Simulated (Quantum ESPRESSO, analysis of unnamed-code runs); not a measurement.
Computed results, one entry a study.

**A hop of O in Al2O3 (R-3c), charge 0 (Quantum ESPRESSO)**

The cell holds 79 atoms: 32 Al and 47 O. Cell: a = 10.279 Å, b = 10.279 Å, c = 10.279 Å, α = 55.4°, β = 55.4°, γ = 55.4°. It derives from Al2O3 (space group R-3c). Nearest the centre at fractional (0.750, 0.250, 0.500): O57 at 1.31 Å, Al53 at 1.34 Å, Al41 at 1.41 Å, O64 at 2.26 Å, O79 at 2.29 Å, O46 at 2.47 Å, O56 at 2.47 Å, Al52 at 2.77 Å.

| Property | Result |
| --- | --- |
| method | Quantum ESPRESSO plane-wave DFT, PBEsol, GBRV 1.5 PBEsol potentials; relaxation of all atoms of a defect supercell (and 1 further level or step) |
| program | Quantum ESPRESSO 7.5 |
| settings of one run | cutoff 489.805 eV, 193 bands, potential files O: o_pbesol_v1.2.uspp.F.UPF, Al: al_pbesol_v1.uspp.F.UPF, valence O: 6.0, Al: 3.0 e, potential kinds O: us, Al: us, k points zone centre |
| cost | 3 runs, 12 min in all on 8 MPI ranks of Arm Neoverse V1, shared host (the runs of this entry) |
| notes | The program’s warnings: negative rho. |
| barrier forward | 4.58 eV |
| barrier backward | 4.58 eV |
| end less start | 0.00 eV |
| hop length | 2.61 Å |
| band iterations, as the log counts them | 11 |

The top of the band lies 4.58 eV above the start and 4.58 eV above the end, which are alike in energy and neighbours. With an assumed prefactor of 1e13 per second it gives one hop a second along this one path at about 1770 K; whether such hops link up through the crystal wasn't checked.

[Hosts, paths, dates, database ids (printed as entryN), source tags and the programs' standing remarks are cut or masked in the printed files.]
